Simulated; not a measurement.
# Dielectric function and optical constants of BiTe3As (model structure)

What colour and refractive index does BiTe3As (model structure) have at this level of theory? The cell was made here by substitution or stacking, whether or not such a phase is known. It was built so: 1 of the 2 Bi atoms of the cell replaced by As in the R-3m structure of Bi2Te3.

Calculated with an electronic-structure code; DFT, PBE, plane-wave PAW, default files, scalar-relativistic, independent-particle optical response without local fields.

**1. The starting structure**

Symmetry: R3m, No. 160, trigonal system. The conventional cell has a = 4.225 Å, b = 4.225 Å, c = 29.376 Å, α = 90.00°, β = 90.00°, γ = 120.00°. Nearest to Bi lie 6 Te at 2.96 to 3.13 Å. Nearest to Te lie 3 Bi at 2.96 Å. Te has 3 As at 2.96 Å nearest. Nearest to Te lie 3 As at 3.13 Å and 3 Bi at 3.13 Å. As has 6 Te at 2.96 to 3.13 Å nearest. 1 of the 2 Bi atoms of the cell replaced by As in the R-3m structure of Bi2Te3. Farther neighbours and most contacts between anions are not listed.

**2. Relaxation**

The structure was built or cut out here, so it is relaxed before any spectrum is computed.

This step: DFT, PBE, plane-wave PAW, default files, scalar-relativistic, relaxation.

input.yaml

```yaml
crystal:
  lattice:
    - [2.11238408, 1.21958552, 9.79197103]
    - [-2.11238408, 1.21958552, 9.79197103]
    - [0.0, -2.43917104, 9.79197103]
  atoms:
    - { symbol: Bi, position: [0.4, 0.4, 0.4] }
    - { symbol: Te, position: [0.7905, 0.7905, 0.7905] }
    - { symbol: Te, position: [0.2095, 0.2095, 0.2095] }
    - { symbol: Te, position: [0.0, 0.0, 0.0] }
    - { symbol: As, position: [0.6, 0.6, 0.6] }
kpoints:
  mp_grid: { grid: [6, 6, 6] }
scf:
  occupations: { method: fermi_dirac, width: 0.05 }
hamiltonian:
  xc: pbe
  pseudopotentials: { kind: paw }
output:
  forces: true
  stress: true
relax:
  f_tol: 0.02
  max_steps: 50
  cell: {}
```

On the command line:

```bash
> dft run input.yaml --threads 4 --pin off --max-ram 8192MiB --backend cpu --events-out ev --progress --plain --runs-dir out
```

Numbers of over 12 decimals in the logs are rounded to 6 here.

What it wrote:

```text
basis.fft_grid_basis auto: the FFT boxes are laid along the combinations [[1, 0, -1], [0, 1, -1], [0, 0, 1]] of the cell's own vectors, 4.225, 4.225 and 10.091 Å long. The dense box has 30×30×72 points. Along the cell's own vectors, as sized, it would have 72×72×72, 5.76 times as many. Of the 6 symmetry operations that the crystal satisfies within crystal.symmetry.tolerance (time reversal apart; of a slab, those that [...]
Engine: dft, x86_64-unknown-linux-gnu
Pseudopotentials: kind: paw
Pseudopotential: Bi, paw, valence charge 15, recommended cutoff 420 eV (normal), Bi.paw
Pseudopotential: Te, paw, valence charge 16, recommended cutoff 420 eV (normal), Te.paw
Pseudopotential: As, paw, valence charge 15, recommended cutoff 420 eV (normal), As.paw
Functional definition: PBE
  parameter kappa = 0.804
  parameter beta = 0.066725
  exchange = pbe_x(kappa = kappa, mu = beta*pi^2/3)
  correlation = pbe_c(beta = beta)
Crystal: 5 atoms, lattice volume = 151.358 Å³
Basis set: ecut = 420 eV, 2937 PW (Γ), FFT grids on a1−a3, a2−a3, a3, exchange–correlation on 60×60×144 points (8 copies of the dense FFT grid, shifted against one another)
Bands: 47, of which v1, the nominal top of the filled ones, is band 39 counted from 1 (38 counted from 0)
Symmetry: 6 space group operations
Space group: R3m (ITA 160), of the structure as read, at distance tolerance 5.3e-5 Å
k-points: 32 of 216 (time reversal used)
Non-local potential: Bi, projectors of the file, l = 0: 2, l = 1: 2, l = 2: 2, l = 3: 2
Non-local potential: Te, projectors of the file, l = 0: 2, l = 1: 2, l = 2: 2, l = 3: 2
Non-local potential: As, projectors of the file, l = 0: 2, l = 1: 2, l = 2: 3, l = 3: 1
PAW form: soft (Blöchl's): semilocal exchange-correlation on the pseudo side does not see the compensation charge
PAW one-centre angular grid: Bi, 590 points (default); XC on 64 Gauss nodes
PAW one-centre angular grid: Te, 590 points (default); XC on 64 Gauss nodes
PAW one-centre angular grid: As, 590 points (default); XC on 64 Gauss nodes
Initial density: superposition of atomic densities (neutral atoms: chi_scale 0, normalization atom), corrected by the library's trained network
Initial wavefunctions: pseudopotential atomic-orbital guess
Functional: x = pbe(κ = 0.804, μ = 0.219515), c = pbe(β = 0.066725)
SCF iter   1: F=—  HF=-38192.719679 eV  |F-HF|=—  |Δ(HF+E_count)|=         —  Δρ=1.39e-3  dr2=5.73e-3  ethr=1.77e-3  ⟨swp⟩=9.2  Hψ=6432  notcnv=0  defer=3
preconditioner: auto → Resta (q_TF=auto, 2.443 Å⁻¹)  ε∞=4.5  [insulator: Δε(μ)=0.282 eV  Ē_g=8.587 eV  σ=0.050 eV  W_gap=0.87  n_scr=42 (ndim 8)  ℏωp=16.0 eV  f_vac=0.010  D(μ)=0.04/eV (n_scr^D=0)  ε∞_Penn≈4.5]
SCF iter   2: F=—  HF=-38192.716388 eV  |F-HF|=—  |Δ(HF+E_count)|=   3.29e-3  Δρ=6.76e-4  dr2=8.98e-4  ethr=7.35e-6  ⟨swp⟩=2.0  Hψ=2898  notcnv=0  defer=23
SCF iter   3: F=—  HF=-38192.716555 eV  |F-HF|=—  |Δ(HF+E_count)|=   1.67e-4  Δρ=2.78e-4  dr2=1.82e-4  ethr=1.15e-6  ⟨swp⟩=2.8  Hψ=2501  notcnv=0  defer=23
SCF iter   4: F=—  HF=-38192.716599 eV  |F-HF|=—  |Δ(HF+E_count)|=   4.39e-5  Δρ=1.13e-4  dr2=6.40e-5  ethr=2.33e-7  ⟨swp⟩=2.0  Hψ=1740  notcnv=0  defer=23
SCF iter   5: F=—  HF=-38192.716608 eV  |F-HF|=—  |Δ(HF+E_count)|=   9.50e-6  Δρ=5.47e-5  dr2=7.60e-6  ethr=8.20e-8  ⟨swp⟩=1.9  Hψ=1655  notcnv=0  defer=23
SCF iter   6: F=—  HF=-38192.716612 eV  |F-HF|=—  |Δ(HF+E_count)|=   3.23e-6  Δρ=1.48e-5  dr2=6.82e-7  ethr=9.75e-9  ⟨swp⟩=2.0  Hψ=1908  notcnv=0  defer=23
SCF iter   7: F=—  HF=-38192.716612 eV  |F-HF|=—  |Δ(HF+E_count)|=   3.84e-7  Δρ=6.84e-6  dr2=1.83e-7  ethr=8.74e-10  ⟨swp⟩=2.0  Hψ=2236  notcnv=0  defer=23
SCF iter   8: F=-38192.716612 eV  HF=-38192.716612 eV  |F-HF|=7.28e-11  |Δ(HF+E_count)|=   8.45e-8  Δρ=2.12e-6  dr2=1.55e-8  ethr=1.28e-10  ⟨swp⟩=4.9  Hψ=4725  notcnv=0
SCF 1 converged in 8 iterations: F = -38192.716612 eV  dr2 = 1.55e-8
  greatest PAW one-centre occupation: 0.999 electrons in one spin orbital (limit 2), on the As atom at site 4 (counted from 0), in its partial waves of l = 2
relax step   1: F+E_penalty+E_count = -38192.71661214 eV  Δ(F+E_penalty+E_count) = +0.000e0 eV  max|allowed force component| = 1.097e0 eV/Å  Δτ_max = 0.0000 Å  P = +2.897 GPa  Ω = 151.358 Å³  (8 SCF iters, dr2 threshold 1.00e-7 eV, accepted)
Crystal: 5 atoms, lattice volume = 158.379 Å³
Basis set: ecut = 420 eV, 3117 PW (Γ), FFT grids on a1−a3, a2−a3, a3, exchange–correlation on 60×60×144 points (8 copies of the dense FFT grid, shifted against one another)
Initial density: handed on by an earlier stage of this run
Initial wavefunctions: those handed on with the density
iter 1 solved again at ethr=1.17e-4 eV; its pass at ethr=3.10e-3 eV (dr2=9.14e-2 eV) is discarded
SCF iter   1: F=—  HF=-38193.021039 eV  |F-HF|=—  |Δ(HF+E_count)|=         —  Δρ=4.74e-3  dr2=9.02e-2  ethr=1.17e-4  ⟨swp⟩=2.1  Hψ=7698  notcnv=0
preconditioner: auto → Resta (q_TF=auto, 2.425 Å⁻¹)  ε∞=4.5  [insulator: Δε(μ)=0.240 eV  Ē_g=8.375 eV  σ=0.050 eV  W_gap=0.83  n_scr=42 (ndim 8)  ℏωp=15.6 eV  f_vac=0.017  D(μ)=0.04/eV (n_scr^D=0)  ε∞_Penn≈4.5]
SCF iter   2: F=—  HF=-38193.005600 eV  |F-HF|=—  |Δ(HF+E_count)|=   1.54e-2  Δρ=2.62e-3  dr2=1.87e-2  ethr=1.16e-4  ⟨swp⟩=2.1  Hψ=1788  notcnv=0
SCF iter   3: F=—  HF=-38193.003214 eV  |F-HF|=—  |Δ(HF+E_count)|=   2.39e-3  Δρ=1.15e-3  dr2=7.66e-3  ethr=2.40e-5  ⟨swp⟩=2.0  Hψ=1984  notcnv=0
SCF iter   4: F=—  HF=-38193.002633 eV  |F-HF|=—  |Δ(HF+E_count)|=   5.81e-4  Δρ=4.36e-4  dr2=7.86e-4  ethr=9.82e-6  ⟨swp⟩=1.7  Hψ=1569  notcnv=0
SCF iter   5: F=—  HF=-38193.002698 eV  |F-HF|=—  |Δ(HF+E_count)|=   6.58e-5  Δρ=1.70e-4  dr2=6.10e-5  ethr=1.01e-6  ⟨swp⟩=2.0  Hψ=1890  notcnv=0
SCF iter   6: F=—  HF=-38193.002738 eV  |F-HF|=—  |Δ(HF+E_count)|=   3.97e-5  Δρ=6.24e-5  dr2=9.08e-6  ethr=7.83e-8  ⟨swp⟩=2.0  Hψ=2272  notcnv=0
SCF iter   7: F=—  HF=-38193.002743 eV  |F-HF|=—  |Δ(HF+E_count)|=   4.99e-6  Δρ=2.41e-5  dr2=2.20e-6  ethr=1.16e-8  ⟨swp⟩=2.0  Hψ=2273  notcnv=0
SCF iter   8: F=-38193.002744 eV  HF=-38193.002744 eV  |F-HF|=1.03e-7  |Δ(HF+E_count)|=   1.28e-6  Δρ=9.60e-6  dr2=2.94e-7  ethr=6.41e-10  ⟨swp⟩=3.0  Hψ=5273  notcnv=0
SCF 2 converged in 8 iterations: F = -38193.002744 eV  dr2 = 2.94e-7
relax step   2: F+E_penalty+E_count = -38193.00274449 eV  Δ(F+E_penalty+E_count) = -2.861e-1 eV  max|allowed force component| = 5.805e-1 eV/Å  Δτ_max = 0.1924 Å  P = -0.490 GPa  Ω = 158.379 Å³  energy of the carried Pulay correction = -1.177e-3 eV  (8 SCF iters, dr2 threshold 5.00e-7 eV, accepted)
Crystal: 5 atoms, lattice volume = 158.380 Å³
Basis set: ecut = 420 eV, 3099 PW (Γ), FFT grids on a1−a3, a2−a3, a3, exchange–correlation on 60×60×144 points (8 copies of the dense FFT grid, shifted against one another)
iter 1 solved again at ethr=1.40e-5 eV; its pass at ethr=3.10e-3 eV (dr2=1.09e-2 eV) is discarded
SCF iter   1: F=—  HF=-38193.036492 eV  |F-HF|=—  |Δ(HF+E_count)|=         —  Δρ=1.52e-3  dr2=1.11e-2  ethr=1.40e-5  ⟨swp⟩=2.1  Hψ=7166  notcnv=0
preconditioner: auto → Resta (q_TF=auto, 2.425 Å⁻¹)  ε∞=4.5  [insulator: Δε(μ)=0.171 eV  Ē_g=8.405 eV  σ=0.050 eV  W_gap=0.69  n_scr=42 (ndim 8)  ℏωp=15.6 eV  f_vac=0.015  D(μ)=0.06/eV (n_scr^D=0)  ε∞_Penn≈4.5]
SCF iter   2: F=—  HF=-38193.034612 eV  |F-HF|=—  |Δ(HF+E_count)|=   1.88e-3  Δρ=7.05e-4  dr2=1.15e-3  ethr=1.40e-5  ⟨swp⟩=2.0  Hψ=1625  notcnv=0
SCF iter   3: F=—  HF=-38193.034418 eV  |F-HF|=—  |Δ(HF+E_count)|=   1.94e-4  Δρ=3.11e-4  dr2=3.03e-4  ethr=1.47e-6  ⟨swp⟩=2.2  Hψ=2024  notcnv=0
SCF iter   4: F=—  HF=-38193.034390 eV  |F-HF|=—  |Δ(HF+E_count)|=   2.79e-5  Δρ=1.15e-4  dr2=8.34e-5  ethr=3.89e-7  ⟨swp⟩=2.0  Hψ=1851  notcnv=0
SCF iter   5: F=—  HF=-38193.034388 eV  |F-HF|=—  |Δ(HF+E_count)|=   1.94e-6  Δρ=5.24e-5  dr2=1.57e-5  ethr=1.07e-7  ⟨swp⟩=2.1  Hψ=1887  notcnv=0
SCF iter   6: F=—  HF=-38193.034389 eV  |F-HF|=—  |Δ(HF+E_count)|=   5.18e-7  Δρ=2.27e-5  dr2=1.03e-6  ethr=2.01e-8  ⟨swp⟩=1.6  Hψ=1761  notcnv=0
SCF iter   7: F=-38193.034389 eV  HF=-38193.034389 eV  |F-HF|=1.79e-8  |Δ(HF+E_count)|=   7.90e-7  Δρ=7.36e-6  dr2=1.34e-7  ethr=6.41e-10  ⟨swp⟩=5.0  Hψ=5535  notcnv=0
SCF 3 converged in 7 iterations: F = -38193.034389 eV  dr2 = 1.34e-7
relax step   3: F+E_penalty+E_count = -38193.03438946 eV  Δ(F+E_penalty+E_count) = -3.164e-2 eV  max|allowed force component| = 1.748e-1 eV/Å  Δτ_max = 0.0680 Å  P = -0.063 GPa  Ω = 158.380 Å³  energy of the carried Pulay correction = -1.177e-3 eV  (7 SCF iters, dr2 threshold 5.00e-7 eV, accepted)
[...]
relax step   4: F+E_penalty+E_count = -38193.04967634 eV  Δ(F+E_penalty+E_count) = -1.529e-2 eV  max|allowed force component| = 1.350e-1 eV/Å  Δτ_max = 0.0495 Å  P = -0.101 GPa  Ω = 159.665 Å³  energy of the carried Pulay correction = -1.387e-3 eV  (7 SCF iters, dr2 threshold 5.00e-7 eV, accepted)
[...]
relax step   5: F+E_penalty+E_count = -38193.05777429 eV  Δ(F+E_penalty+E_count) = -8.098e-3 eV  max|allowed force component| = 4.007e-2 eV/Å  Δτ_max = 0.0567 Å  P = -0.108 GPa  Ω = 161.531 Å³  energy of the carried Pulay correction = -1.689e-3 eV  (7 SCF iters, dr2 threshold 5.00e-7 eV, accepted)
[...]
relax step   6: F+E_penalty+E_count = -38193.05940884 eV  Δ(F+E_penalty+E_count) = -1.635e-3 eV  max|allowed force component| = 3.023e-2 eV/Å  Δτ_max = 0.0279 Å  P = +0.052 GPa  Ω = 161.823 Å³  energy of the carried Pulay correction = -1.735e-3 eV  (7 SCF iters, dr2 threshold 1.00e-7 eV, accepted)
[...]
relax step   7: F+E_penalty+E_count = -38193.05976256 eV  Δ(F+E_penalty+E_count) = -3.537e-4 eV  max|allowed force component| = 5.560e-3 eV/Å  Δτ_max = 0.0209 Å  P = +0.017 GPa  Ω = 162.678 Å³  energy of the carried Pulay correction = -1.872e-3 eV  (6 SCF iters, dr2 threshold 5.71e-8 eV, accepted)
Initial wavefunctions: pseudopotential atomic-orbital guess (no wavefunctions were taken with the density)
iter 1 solved again at ethr=3.13e-7 eV; its pass at ethr=3.10e-3 eV (dr2=2.44e-4 eV) is discarded
SCF iter   1: F=—  HF=-38193.057087 eV  |F-HF|=—  |Δ(HF+E_count)|=         —  Δρ=3.94e-4  dr2=7.37e-6  ethr=3.13e-7  ⟨swp⟩=3.4  Hψ=10205  notcnv=0
preconditioner: auto → Resta (q_TF=auto, 2.414 Å⁻¹)  ε∞=4.4  [insulator: Δε(μ)=0.396 eV  Ē_g=8.398 eV  σ=0.050 eV  W_gap=0.95  n_scr=42 (ndim 8)  ℏωp=15.4 eV  f_vac=0.025  D(μ)=0.02/eV (n_scr^D=0)  ε∞_Penn≈4.4]
SCF iter   2: F=—  HF=-38193.060376 eV  |F-HF|=—  |Δ(HF+E_count)|=   3.29e-3  Δρ=1.99e-4  dr2=2.01e-6  ethr=9.45e-9  ⟨swp⟩=2.4  Hψ=2752  notcnv=0
SCF iter   3: F=—  HF=-38193.061448 eV  |F-HF|=—  |Δ(HF+E_count)|=   1.07e-3  Δρ=3.80e-5  dr2=1.11e-6  ethr=2.57e-9  ⟨swp⟩=2.0  Hψ=1950  notcnv=0
SCF iter   4: F=—  HF=-38193.061482 eV  |F-HF|=—  |Δ(HF+E_count)|=   3.41e-5  Δρ=1.17e-5  dr2=5.91e-8  ethr=1.42e-9  ⟨swp⟩=1.4  Hψ=1566  notcnv=0
SCF iter   5: F=—  HF=-38193.061486 eV  |F-HF|=—  |Δ(HF+E_count)|=   3.45e-6  Δρ=1.74e-6  dr2=7.53e-9  ethr=7.58e-11  ⟨swp⟩=2.0  Hψ=2257  notcnv=0
SCF iter   6: F=—  HF=-38193.061486 eV  |F-HF|=—  |Δ(HF+E_count)|=   1.51e-8  Δρ=8.58e-7  dr2=2.44e-9  ethr=9.66e-12  ⟨swp⟩=2.0  Hψ=2270  notcnv=0
SCF iter   7: F=—  HF=-38193.061486 eV  |F-HF|=—  |Δ(HF+E_count)|=   9.60e-9  Δρ=2.63e-7  dr2=4.22e-10  ethr=3.12e-12  ⟨swp⟩=2.0  Hψ=1944  notcnv=0
SCF iter   8: F=—  HF=-38193.061486 eV  |F-HF|=—  |Δ(HF+E_count)|=  2.11e-10  Δρ=1.31e-7  dr2=6.20e-11  ethr=1.00e-12  ⟨swp⟩=2.0  Hψ=1808  notcnv=0
SCF iter   9: F=-38193.061486 eV  HF=-38193.061486 eV  |F-HF|=1.46e-11  |Δ(HF+E_count)|=  1.38e-10  Δρ=4.94e-8  dr2=5.86e-12  ethr=1.00e-12  ⟨swp⟩=4.7  Hψ=4782  notcnv=0
SCF 8 converged in 9 iterations: F = -38193.061486 eV  dr2 = 5.86e-12
relax step   8: F+E_penalty+E_count = -38193.06148581 eV  Δ(F+E_penalty+E_count) = -1.723e-3 eV  max|allowed force component| = 5.593e-3 eV/Å  Δτ_max = 0.0000 Å  P = +0.014 GPa  Ω = 162.678 Å³  stress off target by 3.13e-2 GPa  SCF on the basis re-selected at this cell (its energy is not comparable with the rows above)  (9 SCF iters)
basis re-selected at this cell: Δ(F+E_penalty+E_count) = -1.723e-3 eV, ΔP = -0.004 GPa vs the last step (what re-selecting the basis moved, of the pressure what is left beyond the Pulay correction that the steps carried, after the strain that the cell walked since its last selection, with what the two solves' SCF thresholds leave and, on support functions, any second-order correction that the steps lacked; it is no m [...]
SCF converged after 9 iterations
Free energy (F): -38193.061486 eV
Harris-Foulkes:  -38193.061486 eV  (|F-HF|=1.46e-11)
Internal energy: -38193.061253 eV  (E = F + TS)
E sigma→0 (E₀):  -38193.061369 eV
Entropy (-TS):   -0.000233 eV (-0.047 meV/atom)
Fermi energy:    8.722758 eV
--- Per-component energies (eV) ---
  E_band       = -1170.249522
  E_kinetic    = 941.861201
  E_local      = -7600.271541  (includes V_loc(G=0)·N_el)
  E_nonlocal   = -1040.776262
  E_hartree    = 4127.274958
  E_xc         = -602.338854
  E_vxc        = -534.162557  (∫ρ·V_xc dr)
  E_paw        = -26483.497587  (= ΣΔE_a)
  E_vpaw       = -1191.449316  (= ΣTr[D̂ρ^β])
  E_aug_tail   = -0.000929  (compensation charges beyond the density's cutoff)
  E_ewald      = -7535.312240
  E_smearing   = -0.000233  (= −TS)
  E_closure    = -0.000000  (closes the sum)
  Σ components = -38193.061486   (vs F -38193.061486, Δ=0.00e0)
--- Forces (eV/Å), atoms counted from 1 ---
  atom   1  Bi     0.00000000    -0.00000000     0.00160063
  atom   2  Te    -0.00000000    -0.00000000    -0.00014146
  atom   3  Te     0.00000000     0.00000000    -0.00366216
  atom   4  Te    -0.00000000    -0.00000000     0.00559256
  atom   5  As    -0.00000000    -0.00000000    -0.00338977
  max |Σ_I F_I| component: 1.97e-7 eV/Å
--- Stress (GPa, compression-positive) ---
        0.004981       0.000000       0.000000
        0.000000       0.004981      -0.000000
        0.000000      -0.000000       0.031264
  P = ⅓ Tr σ = 0.0137 GPa (0.137 kbar)
--- Relaxed structure (7 steps of the walk, 7 accepted, 1 SCFs on fresh bases) ---
  F+E_penalty+E_count = -38193.06148581 eV   max|allowed force component| = 5.593e-3 eV/Å   (the final SCF, on the basis selected at the relaxed cell)
  cell:  # Å, volume = 162.6782 Å³
    - [2.133903705129, 1.232010, 10.313095]
    - [-2.133903705129, 1.232010, 10.313095]
    - [0, -2.464020, 10.313095]
  atoms:
    - { symbol: Bi, position: [0.395763, 0.395763, 0.395763] }
    - { symbol: Te, position: [0.788209, 0.788209, 0.788209] }
    - { symbol: Te, position: [0.220500, 0.220500, 0.220500] }
    - { symbol: Te, position: [-0.00679089, -0.00679089, -0.00679089] }
    - { symbol: As, position: [0.602319, 0.602319, 0.602319] }
```

Elapsed: 28 s, on 4 threads of Intel Xeon Platinum 8375C at 2.90GHz (Ice Lake), shared host; peak memory 0.67 GiB.

Step by step:

| step | energy less that of the first step (eV) | largest force component (eV/Å) | pressure (GPa) | volume (Å³) |
| --- | --- | --- | --- | --- |
| 1 | 0.0000 | 1.0968 | 2.90 | 151.36 |
| 2 | -0.2861 | 0.5805 | -0.49 | 158.38 |
| 3 | -0.3178 | 0.1748 | -0.06 | 158.38 |
| 4 | -0.3331 | 0.1350 | -0.10 | 159.66 |
| 5 | -0.3412 | 0.0401 | -0.11 | 161.53 |
| 6 | -0.3428 | 0.0302 | 0.05 | 161.82 |
| 7 | -0.3432 | 0.0056 | 0.02 | 162.68 |
| 8* | -0.3449 | 0.0056 | 0.01 | 162.68 |

Relaxation steps marked * repeat the geometry before them on a plane-wave basis chosen anew for their cell, so energy and pressure can jump there.

The run keeps the 6 symmetry operations that it works with, so distortions that break them were not tested.

| conventional cell, symmetrised | before | after | change |
| --- | --- | --- | --- |
| a (Å) | 4.225 | 4.268 | +1.0 % |
| b (Å) | 4.225 | 4.268 | +1.0 % |
| c (Å) | 29.376 | 30.939 | +5.3 % |
| volume (Å³/atom) | 30.27 | 32.54 | +7.5 % |

The atoms that moved most (Å, as changes of fractional coordinates times the final cell):

| atom | dx | dy | dz | length |
| --- | --- | --- | --- | --- |
| Te3 | 0.000 | 0.000 | 0.340 | 0.340 |
| Te4 | 0.000 | 0.000 | -0.210 | 0.210 |
| Bi1 | 0.000 | 0.000 | -0.131 | 0.131 |
| As5 | 0.000 | 0.000 | 0.072 | 0.072 |
| Te2 | 0.000 | 0.000 | -0.071 | 0.071 |

The relaxation ends with a largest force component of 0.0056 eV/Å and a pressure of 0.01 GPa.

[end of part 1 of 3]

[Logs are printed without paths, hosts, clocks, repeated set-up lines and the standing remarks that a program may print on its own settings, such as how far it seeks lower states.]

[Hosts, paths, dates, database ids (printed as entryN), source tags and the programs' standing remarks are cut or masked in the printed files.]
